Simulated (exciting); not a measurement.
**ThSO: the Th L₃ edge from the Bethe–Salpeter equation**

How far do the exchange and direct terms reshape the Th L₃ edge of ThSO?

Main program and level: exciting sodium; X-ray absorption, core-level Bethe-Salpeter equation, exchange and statically screened direct term, Tamm-Dancoff, all-electron LAPW+lo LDA.

Most raw output is cut from this account.

## 1. Set-up

The structure is tetragonal, space group P4/nmm (No. 129). The conventional cell has a = 3.963 Å, b = 3.963 Å, c = 6.746 Å, α = 90.00°, β = 90.00°, γ = 90.00°. Nearest to Th lie 4 O at 2.40 Å and 6 S at 2.99 to 3.73 Å. S has 6 Th at 2.99 to 3.73 Å nearest. Nearest to O lie 4 Th at 2.40 Å. Farther neighbours and most contacts between anions are not listed.

As a file:

```cif
data_structure
_symmetry_space_group_name_H-M 'P 1'
_symmetry_Int_Tables_number 1
_cell_length_a 3.9630
_cell_length_b 3.9630
_cell_length_c 6.7460
_cell_angle_alpha 90.000
_cell_angle_beta 90.000
_cell_angle_gamma 90.000
_cell_volume 105.95
loop_
_atom_site_label
_atom_site_type_symbol
_atom_site_fract_x
_atom_site_fract_y
_atom_site_fract_z
_atom_site_occupancy
Th1 Th 0.50000 0.00000 0.80000 1
Th2 Th 0.00000 0.50000 0.20000 1
S3 S 0.50000 0.00000 0.35300 1
S4 S 0.00000 0.50000 0.64700 1
O5 O 0.50000 0.50000 0.00000 1
O6 O 0.00000 0.00000 0.00000 1
```

Differences between curves are given as r.m.s. difference over r.m.s. height.

## 2. Ground state

The species files are the program's own, with muffin-tin radii set in the input.

File input.xml:

```
<input>
  <title>ThSO</title>
  <structure speciespath="." autormt="false" epslat="1.0e-5">
    <crystal>
      <basevect>7.4889846305 0.0000000000 0.0000000000</basevect>
      <basevect>0.0000000000 7.4889846305 0.0000000000</basevect>
      <basevect>0.0000000000 0.0000000000 12.7480924344</basevect>
    </crystal>
    <species speciesfile="Th.xml" rmt="2.464">
      <atom coord="0.5000000000 0.0000000000 0.8000000000"/>
      <atom coord="0.0000000000 0.5000000000 0.2000000000"/>
    </species>
    <species speciesfile="S.xml" rmt="2.300">
      <atom coord="0.5000000000 0.0000000000 0.3530000000"/>
      <atom coord="0.0000000000 0.5000000000 0.6470000000"/>
    </species>
    <species speciesfile="O.xml" rmt="1.930">
      <atom coord="0.5000000000 0.5000000000 0.0000000000"/>
      <atom coord="0.0000000000 0.0000000000 0.0000000000"/>
    </species>
  </structure>
  <groundstate do="fromscratch" xctype="LDA_PW" ngridk="4 4 2" rgkmax="7" gmaxvr="14" nempty="8" swidth="0.001" maxscl="100" epsengy="1e-5"/>
</input>
```

Launch:

```sh
$ OMP_NUM_THREADS=1 mpirun -n 4 exciting
```

Elapsed: 68 s, on 4 MPI ranks of Arm Neoverse V2, shared host.

The mesh shows a gap of 0.84 eV. Core levels (Dirac, from the valence top):

| atom | level | energy (eV) |
| --- | --- | --- |
| Th | 3s1/2 | -5085.7 |
| Th | 3p1/2 | -4750.2 |
| Th | 3p3/2 | -3964.3 |
| Th | 3d3/2 | -3428.2 |
| Th | 3d5/2 | -3266.9 |
| Th | 4s1/2 | -1271.8 |
| Th | 4p1/2 | -1121.9 |
| Th | 4p3/2 | -919.0 |
| Th | 4d3/2 | -678.9 |
| Th | 4d5/2 | -641.4 |
| Th | 4f5/2 | -325.9 |
| Th | 4f7/2 | -316.4 |
| Th | 5s1/2 | -274.4 |
| Th | 5p1/2 | -217.2 |
| Th | 5p3/2 | -170.4 |

## 3. A richer basis for the empty states

Each species file gets more local orbitals, built from u and its energy derivative at 0.15 Ha and u at 0.9 Ha.

input.xml is that of step 2.

File SPECIES.xml, added lines:

```
<lo l="L">  <!-- L = 0, 1, 2, and 3 from Cs on -->
  <wf matchingOrder="0" trialEnergy="0.1500" searchE="false"/>
  <wf matchingOrder="1" trialEnergy="0.1500" searchE="false"/>
  <wf matchingOrder="0" trialEnergy="0.9000" searchE="false"/>
</lo>
```

Launch:

```sh
$ OMP_NUM_THREADS=1 mpirun -n 4 exciting
```

Run time: 6.6 min. Hardware: 4 MPI ranks.

The run stopped without converging, so none of its numbers is a property of the system.

## 4. Screening, kernels and BSE for Th atom 1

The absorber has 4 O at 2.40 Å (4-fold, site symmetry 4mm).

input.xml, as its differences from that of step 3:

```diff
@@ -21,3 +21,19 @@
   </structure>
-  <groundstate do="fromscratch" xctype="LDA_PW" ngridk="4 4 2" rgkmax="7" gmaxvr="14" nempty="8" swidth="0.001" maxscl="100" epsengy="1e-5"/>
+  <groundstate do="skip" xctype="LDA_PW" ngridk="4 4 2" rgkmax="7" gmaxvr="14" nempty="8" swidth="0.001" maxscl="100" epsengy="1e-5"/>
+  <xs xstype="BSE" ngridk="3 3 2" ngridq="3 3 2" vkloff="0.097 0.273 0.493" rgkmax="7" nempty="64" gqmax="3" lmaxapwwf="5" lmaxemat="3" broad="0.13083" tevout="true">
+    <energywindow intv="593.094 594.711" points="440"/>
+    <screening screentype="full" nempty="91"/>
+    <BSE xas="true" xasspecies="1" xasatom="1" xasedge="L3" bsetype="singlet" nstlxas="1 60"/>
+    <qpointset>
+      <qpoint>0 0 0</qpoint>
+    </qpointset>
+    <plan>
+      <doonly task="xsgeneigvec"/>
+      <doonly task="writepmatxs"/>
+      <doonly task="scrgeneigvec"/>
+      <doonly task="scrwritepmat"/>
+      <doonly task="screen"/>
+      <doonly task="scrcoulint"/>
+    </plan>
+  </xs>
 </input>
```

File input.xml for the exchange start (cutoff and plan only):

```
  gqmax="2"
  <plan>
    <doonly task="exccoulint"/>
  </plan>
```

File input.xml for the last start (plan only):

```
  <plan>
    <doonly task="bse"/>
  </plan>
```

Launch:

```sh
$ OMP_NUM_THREADS=1 mpirun -n 4 exciting
$ OMP_NUM_THREADS=1 mpirun -n 4 exciting
$ OMP_NUM_THREADS=4 exciting
```

The job ended after 16 min (4 MPI ranks).

Wall time by task: xsgeneigvec 8.9 s, writepmatxs 8.8 s, scrgeneigvec 6.3 s, scrwritepmat 4.9 s, screen 77 s, scrcoulint 1.7 min, exccoulint 12 min, bse 36 s.

The Th L₃ spectrum of Th atom 1 (energy from the Kohn–Sham onset, core level to the lowest empty state found on the meshes used, 16150.90 eV; the ground-state mesh sets it, and the shifted mesh has its lowest transition 0.42 eV above it; Im ε scaled to the maximum of the singlet run; cut below the end of the band set):

| E (eV) | Im ε |
| --- | --- |
| -11.5 | 0.07 |
| -11.0 | 0.07 |
| -10.5 | 0.08 |
| -10.0 | 0.08 |
| -9.5 | 0.09 |
| -9.0 | 0.10 |
| -8.5 | 0.10 |
| -8.0 | 0.11 |
| -7.5 | 0.12 |
| -7.0 | 0.13 |
| -6.5 | 0.14 |
| -6.0 | 0.15 |
| -5.5 | 0.17 |
| -5.0 | 0.19 |
| -4.5 | 0.20 |
| -4.0 | 0.23 |
| -3.5 | 0.25 |
| -3.0 | 0.28 |
| -2.5 | 0.31 |
| -2.0 | 0.35 |
| -1.5 | 0.39 |
| -1.0 | 0.44 |
| -0.5 | 0.50 |
| 0.0 | 0.56 |
| 0.5 | 0.63 |
| 1.0 | 0.71 |
| 1.5 | 0.78 |
| 2.0 | 0.85 |
| 2.5 | 0.91 |
| 3.0 | 0.96 |
| 3.5 | 0.99 |
| 4.0 | 1.00 |
| 4.5 | 0.99 |
| 5.0 | 0.97 |
| 5.5 | 0.94 |
| 6.0 | 0.90 |
| 6.5 | 0.85 |
| 7.0 | 0.81 |
| 7.5 | 0.77 |
| 8.0 | 0.73 |
| 8.5 | 0.69 |
| 9.0 | 0.66 |
| 9.5 | 0.64 |
| 10.0 | 0.61 |
| 10.5 | 0.59 |
| 11.0 | 0.57 |
| 11.5 | 0.54 |
| 12.0 | 0.52 |
| 12.5 | 0.50 |
| 13.0 | 0.48 |
| 13.5 | 0.46 |
| 14.0 | 0.45 |
| 14.5 | 0.44 |
| 15.0 | 0.43 |
| 15.5 | 0.42 |
| 16.0 | 0.41 |
| 16.5 | 0.41 |
| 17.0 | 0.41 |
| 17.5 | 0.41 |
| 18.0 | 0.42 |
| 18.5 | 0.42 |
| 19.0 | 0.42 |
| 19.5 | 0.42 |
| 20.0 | 0.41 |
| 20.5 | 0.40 |
| 21.0 | 0.39 |
| 21.5 | 0.38 |
| 22.0 | 0.37 |
| 22.5 | 0.35 |
| 23.0 | 0.34 |
| 23.5 | 0.32 |
| 24.0 | 0.31 |

Maxima (height): 4.0 eV (1.00).

The Hamiltonian has 4320 rows. The lowest groups of eigenvalues and the brightest ones, on the scale above (the program counts from the shifted mesh's onset, 0.42 eV higher). Core spinors bring spin-forbidden partners, so dark means forbidden by spin or by symmetry, and the shifted mesh splits states that symmetry would keep together:

| energy (eV) | states within 10 meV | relative strength |
| --- | --- | --- |
| -3.206 | 6 | 0.0011 |
| -3.196 | 2 | 1.5e-4 |
| -3.114 | 8 | 0.076 |
| -3.019 | 4 | 0.0058 |
| -2.915 | 4 | 0.017 |
| -2.895 | 4 | 0.10 |
| 3.318 | 4 | 0.44 |
| 3.337 | 4 | 0.57 |
| 3.415 | 4 | 0.27 |
| 3.559 | 8 | 0.80 |
| 3.640 | 4 | 0.28 |
| 3.652 | 4 | 1.00 |
| 3.831 | 4 | 0.26 |

## 5. Independent particles

input.xml, as its differences from that of step 4:

```diff
@@ -25,3 +25,3 @@
     <screening screentype="full" nempty="91"/>
-    <BSE xas="true" xasspecies="1" xasatom="1" xasedge="L3" bsetype="singlet" nstlxas="1 60"/>
+    <BSE xas="true" xasspecies="1" xasatom="1" xasedge="L3" bsetype="IP" nstlxas="1 60"/>
     <qpointset>
@@ -30,8 +30,3 @@
     <plan>
-      <doonly task="xsgeneigvec"/>
-      <doonly task="writepmatxs"/>
-      <doonly task="scrgeneigvec"/>
-      <doonly task="scrwritepmat"/>
-      <doonly task="screen"/>
-      <doonly task="scrcoulint"/>
+      <doonly task="bse"/>
     </plan>
```

Launch:

```sh
$ OMP_NUM_THREADS=4 exciting
```

Elapsed: 3 s, on 4 threads.

Maxima (height): 6.1 eV (0.91) and 20.0 eV (0.47). Against the singlet run the r.m.s. difference is 22 %. Moving the earlier curve by +2.0 eV leaves 6 %. The highest maximum lies at 6.1 eV (0.91), against 4.0 eV (1.00).

## 6. Exchange alone

input.xml, as its differences from that of step 5:

```diff
@@ -25,3 +25,3 @@
     <screening screentype="full" nempty="91"/>
-    <BSE xas="true" xasspecies="1" xasatom="1" xasedge="L3" bsetype="IP" nstlxas="1 60"/>
+    <BSE xas="true" xasspecies="1" xasatom="1" xasedge="L3" bsetype="RPA" nstlxas="1 60"/>
     <qpointset>
```

Launch:

```sh
$ OMP_NUM_THREADS=4 exciting
```

Elapsed: 38 s, on 4 threads.

Maxima (height): 6.1 eV (0.91) and 20.0 eV (0.47). The spectrum is that of the independent-particle run within 1 %.

## 7. Another input

In this try the input is made faulty on purpose, to show what that does.

input.xml, as its differences from that of step 6:

```diff
@@ -22,6 +22,6 @@
   <groundstate do="skip" xctype="LDA_PW" ngridk="4 4 2" rgkmax="7" gmaxvr="14" nempty="8" swidth="0.001" maxscl="100" epsengy="1e-5"/>
-  <xs xstype="BSE" ngridk="3 3 2" ngridq="3 3 2" vkloff="0.097 0.273 0.493" rgkmax="7" nempty="64" gqmax="3" lmaxapwwf="5" lmaxemat="3" broad="0.13083" tevout="true">
+  <xs xstype="BSE" ngridk="2 2 1" ngridq="2 2 1" vkloff="0 0 0" rgkmax="7" nempty="64" gqmax="3" lmaxapwwf="5" lmaxemat="3" broad="0.13083" tevout="true">
     <energywindow intv="593.094 594.711" points="440"/>
     <screening screentype="full" nempty="91"/>
-    <BSE xas="true" xasspecies="1" xasatom="1" xasedge="L3" bsetype="RPA" nstlxas="1 60"/>
+    <BSE xas="true" xasspecies="1" xasatom="1" xasedge="L3" bsetype="singlet" nstlxas="1 60"/>
     <qpointset>
@@ -30,3 +30,8 @@
     <plan>
-      <doonly task="bse"/>
+      <doonly task="xsgeneigvec"/>
+      <doonly task="writepmatxs"/>
+      <doonly task="scrgeneigvec"/>
+      <doonly task="scrwritepmat"/>
+      <doonly task="screen"/>
+      <doonly task="scrcoulint"/>
     </plan>
```

File input.xml for the exchange start (cutoff and plan only):

```
  gqmax="2"
  <plan>
    <doonly task="exccoulint"/>
  </plan>
```

File input.xml for the last start (plan only):

```
  <plan>
    <doonly task="bse"/>
  </plan>
```

Launch:

```sh
$ OMP_NUM_THREADS=1 mpirun -n 4 exciting
$ OMP_NUM_THREADS=1 mpirun -n 4 exciting
$ OMP_NUM_THREADS=4 exciting
```

Run time: 3.3 min. Hardware: 4 MPI ranks.

Wall time by task: xsgeneigvec 6.5 s, writepmatxs 4.8 s, scrgeneigvec 3.5 s, scrwritepmat 4.1 s, screen 14 s, scrcoulint 13 s, exccoulint 2.4 min, bse 2 s.

The input has a fault: a coarse mesh through the zone centre samples only symmetric points. In all it changes the k mesh from 3×3×2 to 2×2×1 and mesh offset from shifted to 0 0 0. Against the singlet run the r.m.s. difference is 3 %. The highest maximum lies at 4.3 eV (0.99), against 4.0 eV (1.00). The first bright state moves from -3.11 to -2.94 eV. The lowest bare transition of this run lies at 0.00 eV, against 0.42. A coarse mesh samples few band energies, and it inflates the long-range part of the attraction. Symmetric points repeat the same band energies.

| E (eV) | first run | this run |
| --- | --- | --- |
| -11.0 | 0.07 | 0.07 |
| -10.0 | 0.08 | 0.08 |
| -9.0 | 0.10 | 0.10 |
| -8.0 | 0.11 | 0.11 |
| -7.0 | 0.13 | 0.13 |
| -6.0 | 0.15 | 0.15 |
| -5.0 | 0.19 | 0.19 |
| -4.0 | 0.23 | 0.23 |
| -3.0 | 0.28 | 0.28 |
| -2.0 | 0.35 | 0.35 |
| -1.0 | 0.44 | 0.44 |
| 0.0 | 0.56 | 0.56 |
| 1.0 | 0.71 | 0.70 |
| 2.0 | 0.85 | 0.83 |
| 3.0 | 0.96 | 0.94 |
| 4.0 | 1.00 | 0.99 |
| 5.0 | 0.97 | 0.98 |
| 6.0 | 0.90 | 0.91 |
| 7.0 | 0.81 | 0.82 |
| 8.0 | 0.73 | 0.73 |
| 9.0 | 0.66 | 0.66 |
| 10.0 | 0.61 | 0.60 |
| 11.0 | 0.57 | 0.56 |
| 12.0 | 0.52 | 0.53 |
| 13.0 | 0.48 | 0.50 |
| 14.0 | 0.45 | 0.48 |
| 15.0 | 0.43 | 0.46 |
| 16.0 | 0.41 | 0.44 |
| 17.0 | 0.41 | 0.43 |
| 18.0 | 0.42 | 0.42 |
| 19.0 | 0.42 | 0.40 |
| 20.0 | 0.41 | 0.39 |
| 21.0 | 0.39 | 0.37 |
| 22.0 | 0.37 | 0.35 |
| 23.0 | 0.34 | 0.34 |
| 24.0 | 0.31 | 0.32 |

## 8. The levels of theory side by side

| level | curve passes 0.15 (eV) | highest maximum (eV) | its height |
| --- | --- | --- | --- |
| IP | -4.1 | 6.1 | 0.91 |
| RPA | -4.1 | 6.1 | 0.91 |
| singlet | -6.1 | 4.0 | 1.00 |

| E (eV) | IP | RPA | singlet |
| --- | --- | --- | --- |
| -11.0 | 0.06 | 0.06 | 0.07 |
| -10.0 | 0.07 | 0.07 | 0.08 |
| -9.0 | 0.07 | 0.07 | 0.10 |
| -8.0 | 0.08 | 0.08 | 0.11 |
| -7.0 | 0.10 | 0.10 | 0.13 |
| -6.0 | 0.11 | 0.11 | 0.15 |
| -5.0 | 0.13 | 0.13 | 0.19 |
| -4.0 | 0.15 | 0.15 | 0.23 |
| -3.0 | 0.19 | 0.19 | 0.28 |
| -2.0 | 0.23 | 0.23 | 0.35 |
| -1.0 | 0.29 | 0.29 | 0.44 |
| 0.0 | 0.36 | 0.36 | 0.56 |
| 1.0 | 0.46 | 0.46 | 0.71 |
| 2.0 | 0.57 | 0.57 | 0.85 |
| 3.0 | 0.70 | 0.70 | 0.96 |
| 4.0 | 0.80 | 0.80 | 1.00 |
| 5.0 | 0.88 | 0.88 | 0.97 |
| 6.0 | 0.91 | 0.91 | 0.90 |
| 7.0 | 0.89 | 0.89 | 0.81 |
| 8.0 | 0.84 | 0.84 | 0.73 |
| 9.0 | 0.78 | 0.78 | 0.66 |
| 10.0 | 0.72 | 0.72 | 0.61 |
| 11.0 | 0.67 | 0.67 | 0.57 |
| 12.0 | 0.62 | 0.62 | 0.52 |
| 13.0 | 0.58 | 0.58 | 0.48 |
| 14.0 | 0.53 | 0.53 | 0.45 |
| 15.0 | 0.50 | 0.50 | 0.43 |
| 16.0 | 0.47 | 0.47 | 0.41 |
| 17.0 | 0.46 | 0.46 | 0.41 |
| 18.0 | 0.46 | 0.46 | 0.42 |
| 19.0 | 0.47 | 0.47 | 0.42 |
| 20.0 | 0.47 | 0.47 | 0.41 |
| 21.0 | 0.47 | 0.47 | 0.39 |
| 22.0 | 0.45 | 0.45 | 0.37 |
| 23.0 | 0.42 | 0.42 | 0.34 |
| 24.0 | 0.39 | 0.39 | 0.31 |

## 9. What came out

| Item | Value |
| --- | --- |
| absorber and edge | Th L₃, atom 1 |
| surroundings | 4 O at 2.40 Å (4-fold, site symmetry 4mm) |
| first bright state | -3.11 eV from the Kohn–Sham onset, on this mesh |
| highest maximum | 4.0 eV |
| cost of the BSE run | 16 min on 4 MPI ranks of Arm Neoverse V2, shared host; the last task ran on as many threads |

**Reading.** Is a core exciton bound? Yes on this mesh: the first bright state (over 5 % of the brightest) lies at -3.11 eV from the Kohn–Sham onset and at -3.53 eV from the lowest bare transition of its own mesh; weaker or dark states reach down to -3.21 eV. Exchange alone changes the independent-particle spectrum by 0.0 % r.m.s. Binding energies aren't converged on 18 k points, and fine structure above the first lines is partly noise of the mesh. Exchange and the short-range direct term aren't converged in the kernel cutoff. The zero comes from the unshifted 4×4×2 ground-state mesh; it is exact only where the band minimum lies on that mesh. The conduction states carry no spin here, so the exchange coupling to the spinor core hole is only partly held. This core level is treated alone, with no coupling to its spin–orbit partner. The Kohn–Sham onset, 16151 eV, is no photon energy (tabulated edge of the element: 16300 eV): the scale needs a rigid shift. No quasiparticle correction widens the gap or stretches the bands. Vibrations and energy-dependent lifetimes are left out. The structure is a published determination, not relaxed.

[Logs are printed without paths, hosts, clocks, repeated set-up lines and the standing remarks that a program may print on its own settings, such as how far it seeks lower states.]

[Hosts, paths, dates, database ids (printed as entryN), source tags and the programs' standing remarks are cut or masked in the printed files.]
